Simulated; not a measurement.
# Al2O3 (R-3c): the host for defect calculations

Aim: the runs on the perfect crystal Al2O3 (R-3c) that a defect calculation needs first.

Calculated with an electronic-structure code; plane-wave PAW DFT, PBE; single point of the host's primitive cell on a dense mesh, in the first sound run; inputs show where later runs differ.

## (1) The starting structure

The structure is trigonal, space group R-3c (No. 167). Conventional cell: a = 4.809 Å, b = 4.809 Å, c = 13.125 Å, α = 90.00°, β = 90.00°, γ = 120.00°. Nearest to Al lie 6 O at 1.87 to 1.99 Å. Nearest to O lie 4 Al at 1.87 to 1.99 Å. Farther neighbours and most contacts between anions are not listed.

## (2) Primitive cell on a dense mesh

A dense mesh gives the host's converged energy, against which the supercell's sampling is tested.

dense/input.yaml reads:

```yaml
crystal:
  lattice:
    - [2.4042800346, 1.3881117252, 4.3749572573]
    - [-2.4042800346, 1.3881117252, 4.3749572573]
    - [0.0, -2.7762234504, 4.3749572573]
  atoms:
    - { symbol: Al, position: [0.6478754361, 0.6478754361, 0.6478754361] }
    - { symbol: Al, position: [0.8521245639, 0.8521245639, 0.8521245639] }
    - { symbol: Al, position: [0.1478754361, 0.1478754361, 0.1478754361] }
    - { symbol: Al, position: [0.3521245639, 0.3521245639, 0.3521245639] }
    - { symbol: O, position: [0.4438356029, 0.0561643971, 0.75] }
    - { symbol: O, position: [0.9438356029, 0.25, 0.5561643971] }
    - { symbol: O, position: [0.0561643971, 0.75, 0.4438356029] }
    - { symbol: O, position: [0.75, 0.4438356029, 0.0561643971] }
    - { symbol: O, position: [0.25, 0.5561643971, 0.9438356029] }
    - { symbol: O, position: [0.5561643971, 0.9438356029, 0.25] }
basis:
  ecutwfc: 420
  xc_grid: 2
hamiltonian:
  xc: pbe
kpoints:
  mp_grid: { grid: [7, 7, 7] }
scf:
  occupations: { method: fermi_dirac, width: 0.01 }
  max_iter: 80
```

Launch:

```bash
$ dft run input.yaml --threads 4 --pin off --max-ram 7536MiB --backend cpu --events-out ev --progress --plain --runs-dir out
```

Numbers of over 12 decimals in the logs are rounded to 6 here.

What it wrote:

```text
Engine: dft, x86_64-unknown-linux-gnu
Pseudopotentials: kind: paw
Pseudopotential: Al, paw, valence charge 3, recommended cutoff 420 eV (normal), Al.paw
Pseudopotential: O, paw, valence charge 6, recommended cutoff 420 eV (normal), O.paw
Functional definition: PBE
  parameter kappa = 0.804
  parameter beta = 0.066725
  exchange = pbe_x(kappa = kappa, mu = beta*pi^2/3)
  correlation = pbe_c(beta = beta)
Crystal: 10 atoms, lattice volume = 87.606 Å³
Basis set: ecut = 420 eV, 1707 PW (Γ), exchange–correlation on 72×72×72 points (8 copies of the dense FFT grid, shifted against one another)
Bands: 34, of which v1, the nominal top of the filled ones, is band 24 counted from 1 (23 counted from 0)
Symmetry: 12 space group operations
Space group: R-3c (ITA 167), of the structure as read, at distance tolerance 4.4e-5 Å
k-points: 44 of 343
Non-local potential: Al, projectors of the file, l = 0: 2, l = 1: 2, l = 2: 1
Non-local potential: O, projectors of the file, l = 0: 2, l = 1: 2, l = 2: 1
PAW form: soft (Blöchl's): semilocal exchange-correlation on the pseudo side does not see the compensation charge
PAW one-centre angular grid: Al, 110 points (default); XC on 64 Gauss nodes
PAW one-centre angular grid: O, 110 points (default); XC on 64 Gauss nodes
Initial density: superposition of atomic densities (neutral atoms: chi_scale 0, normalization atom), corrected by the library's trained network
Initial wavefunctions: pseudopotential atomic-orbital guess
Functional: x = pbe(κ = 0.804, μ = 0.219515), c = pbe(β = 0.066725)
SCF iter   1: F=—  HF=-5569.606672 eV  |F-HF|=—  |Δ(HF+E_count)|=         —  Δρ=1.67e-3  dr2=1.27e-3  ethr=1.77e-3  ⟨swp⟩=7.6  Hψ=7930  notcnv=0  defer=2
preconditioner: auto → Resta (q_TF=auto, 2.468 Å⁻¹)  ε∞=3.5  [insulator: Δε(μ)=5.843 eV  Ē_g=17.227 eV  σ=0.010 eV  W_gap=1.00  n_scr=20 (ndim 8)  ℏωp=27.5 eV  f_vac=0.000  D(μ)=0.00/eV (n_scr^D=0)  ε∞_Penn≈3.5]
SCF iter   2: F=—  HF=-5569.608300 eV  |F-HF|=—  |Δ(HF+E_count)|=   1.63e-3  Δρ=8.68e-4  dr2=2.96e-4  ethr=2.65e-6  ⟨swp⟩=2.6  Hψ=3251  notcnv=0  defer=172
SCF iter   3: F=—  HF=-5569.608902 eV  |F-HF|=—  |Δ(HF+E_count)|=   6.02e-4  Δρ=2.23e-4  dr2=2.66e-5  ethr=6.16e-7  ⟨swp⟩=2.0  Hψ=2384  notcnv=0  defer=128
automatic band count: iteration 3 solves 33 bands in place of 34: the levels show a gap, and the empty bands left out lie too high to hold charge; the band table lists the bands solved (type scf.n_extra_bands for more)
SCF iter   4: F=—  HF=-5569.608966 eV  |F-HF|=—  |Δ(HF+E_count)|=   6.45e-5  Δρ=5.14e-5  dr2=1.24e-6  ethr=5.54e-8  ⟨swp⟩=2.0  Hψ=2138  notcnv=0  defer=128
iter 5 did not close the SCF: its close was put off for the readings that it lacked (scf_convergence_deferred on its scf_iter line)
SCF iter   5: F=-5569.608967 eV  HF=-5569.608967 eV  |F-HF|=4.46e-8  |Δ(HF+E_count)|=   1.12e-6  Δρ=1.34e-5  dr2=7.80e-8  ethr=2.59e-9  ⟨swp⟩=2.0  Hψ=2367  notcnv=0  defer=128
SCF iter   6: F=-5569.608967 eV  HF=-5569.608967 eV  |F-HF|=1.72e-9  |Δ(HF+E_count)|=   1.47e-8  Δρ=2.60e-6  dr2=3.20e-9  ethr=1.63e-10  ⟨swp⟩=1.0  Hψ=3743  notcnv=0
SCF 1 converged in 6 iterations: F = -5569.608967 eV  dr2 = 3.20e-9
  greatest PAW one-centre occupation: 0.858 electrons in one spin orbital (limit 2), on the O atom at site 9 (counted from 0), in its partial waves of l = 0
SCF converged after 6 iterations
Free energy (F): -5569.608967 eV
Harris-Foulkes:  -5569.608967 eV  (|F-HF|=1.72e-9)
Internal energy: -5569.608967 eV  (E = F + TS)
E sigma→0 (E₀):  -5569.608967 eV
Fermi energy:    10.288546 eV
--- Per-component energies (eV) ---
  E_band       = 52.927039
  E_kinetic    = 1178.336816
  E_local      = -2008.521020  (includes V_loc(G=0)·N_el)
  E_nonlocal   = 323.391855
  E_hartree    = 743.833728
  E_xc         = -612.292311
  E_vxc        = -695.390115  (∫ρ·V_xc dr)
  E_paw        = -2820.980541  (= ΣΔE_a)
  E_vpaw       = -232.572544  (= ΣTr[D̂ρ^β])
  E_aug_tail   = 0.015143  (compensation charges beyond the density's cutoff)
  E_ewald      = -2373.392637
  E_smearing   = -0.000000  (= −TS)
  E_closure    = -0.000000  (closes the sum)
  Σ components = -5569.608967   (vs F -5569.608967, Δ=0.00e0)
```

Run time: 1.6 s. Hardware: 4 threads of Intel Xeon Platinum 8259CL at 2.50GHz (Skylake/Cascade Lake), shared host; peak memory 0.56 GiB.

## (3) Self-consistent run

This step: plane-wave PAW DFT, PBE; single point of the defect-free supercell, a test of its k-points.

System of this step: Al2O3 (R-3c). The cell holds 120 atoms: 48 Al and 72 O. Its edges and angles: a = 9.617 Å, b = 9.617 Å, c = 13.125 Å, α = 90.0°, β = 90.0°, γ = 120.0°.

pristine.sampling/input.yaml reads:

```yaml
crystal:
  lattice:
    - [9.6171201385, 0.0, 0.0]
    - [-4.8085600693, 8.3286703512, 0.0]
    - [0.0, 0.0, 13.1248717718]
  atoms:
    - { symbol: Al, position: [0.0, 0.0, 0.6478754361] }
    - { symbol: Al, position: [0.1666666666, 0.3333333334, 0.3145421028] }
    - { symbol: Al, position: [0.3333333334, 0.1666666666, 0.9812087694] }
    - { symbol: Al, position: [0.0, 0.0, 0.8521245639] }
    - { symbol: Al, position: [0.1666666666, 0.3333333334, 0.5187912306] }
    - { symbol: Al, position: [0.3333333334, 0.1666666666, 0.1854578972] }
    - { symbol: Al, position: [0.0, 0.0, 0.1478754361] }
    - { symbol: Al, position: [0.1666666666, 0.3333333334, 0.8145421028] }
    - { symbol: Al, position: [0.3333333334, 0.1666666666, 0.4812087694] }
    - { symbol: Al, position: [0.0, 0.0, 0.3521245639] }
    - { symbol: Al, position: [0.1666666666, 0.3333333334, 0.0187912306] }
    - { symbol: Al, position: [0.3333333334, 0.1666666666, 0.6854578972] }
    - { symbol: O, position: [0.0135844681, 0.3333333334, 0.4166666667] }
    - { symbol: O, position: [0.1802511348, 0.1666666666, 0.0833333333] }
    - { symbol: O, position: [0.3469178014, 0.0, 0.75] }
    - { symbol: O, position: [0.0135844681, 0.1802511348, 0.9166666667] }
    - { symbol: O, position: [0.1802511348, 0.0135844681, 0.5833333333] }
    - { symbol: O, position: [0.3469178014, 0.3469178014, 0.25] }
    - { symbol: O, position: [0.1530821986, 0.1530821986, 0.75] }
    - { symbol: O, position: [0.3197488652, 0.4864155319, 0.4166666667] }
    - { symbol: O, position: [0.4864155319, 0.3197488652, 0.0833333333] }
    - { symbol: O, position: [0.0, 0.3469178014, 0.75] }
    - { symbol: O, position: [0.1666666666, 0.1802511348, 0.4166666667] }
    - { symbol: O, position: [0.3333333334, 0.0135844681, 0.0833333333] }
    - { symbol: O, position: [0.0, 0.1530821986, 0.25] }
    - { symbol: O, position: [0.1666666666, 0.4864155319, 0.9166666667] }
    - { symbol: O, position: [0.3333333334, 0.3197488652, 0.5833333333] }
    - { symbol: O, position: [0.1530821986, 0.0, 0.25] }
    - { symbol: O, position: [0.3197488652, 0.3333333334, 0.9166666667] }
    - { symbol: O, position: [0.4864155319, 0.1666666666, 0.5833333333] }
[... 84 atom lines left out ...]
    - { symbol: O, position: [0.5, 0.6530821985, 0.25] }
    - { symbol: O, position: [0.6666666666, 0.9864155319, 0.9166666667] }
    - { symbol: O, position: [0.8333333333, 0.8197488652, 0.5833333333] }
    - { symbol: O, position: [0.6530821985, 0.5, 0.25] }
    - { symbol: O, position: [0.8197488652, 0.8333333333, 0.9166666667] }
    - { symbol: O, position: [0.9864155319, 0.6666666666, 0.5833333333] }
basis:
  ecutwfc: 420
  xc_grid: 2
hamiltonian:
  xc: pbe
kpoints:
  mp_grid: { grid: [1, 1, 1] }
scf:
  occupations: { method: fermi_dirac, width: 0.01 }
  max_iter: 80
```

What it wrote:

```text
[...]
Crystal: 120 atoms, lattice volume = 1051.274 Å³
Basis set: ecut = 420 eV, 20497 PW (Γ), exchange–correlation on 144×144×180 points (8 copies of the dense FFT grid, shifted against one another)
Bands: 408, of which v1, the nominal top of the filled ones, is band 288 counted from 1 (287 counted from 0)
Symmetry: 144 space group operations
[...]
k-points: 1
[...]
SCF iter   1: F=—  HF=-66834.786332 eV  |F-HF|=—  |Δ(HF+E_count)|=         —  Δρ=1.57e-3  dr2=1.07e-2  ethr=1.77e-3  ⟨swp⟩=6.0  Hψ=1787  notcnv=0  defer=63
[...]
SCF iter   6: F=-66834.812075 eV  HF=-66834.812075 eV  |F-HF|=6.86e-8  |Δ(HF+E_count)|=   1.86e-8  Δρ=3.80e-6  dr2=9.57e-8  ethr=1.06e-10  ⟨swp⟩=1.0  Hψ=916  notcnv=0
SCF 1 converged in 6 iterations: F = -66834.812075 eV  dr2 = 9.57e-8
[...]
SCF converged after 6 iterations
Free energy (F): -66834.812075 eV
[...]
Internal energy: -66834.812075 eV  (E = F + TS)
E sigma→0 (E₀):  -66834.812075 eV
Fermi energy:    10.289504 eV
[...]
```

Run time: 6.5 s. Hardware: 4 threads; peak memory 1.6 GiB; 23 s of CPU time.

This step gave:

- energy over dense mesh: 0.004129 eV/atom

(Part 1 of 3 ends here.)

[Logs are printed without paths, hosts, clocks, repeated set-up lines and the standing remarks that a program may print on its own settings, such as how far it seeks lower states.]

[Hosts, paths, dates, database ids (printed as entryN), source tags and the programs' standing remarks are cut or masked in the printed files.]

[Runs of the host that timed out are not shown.]

[For some hosts the program warned that the k-mesh of the response run may be too coarse for force constants and the static dielectric constant; such warnings are not always shown.]
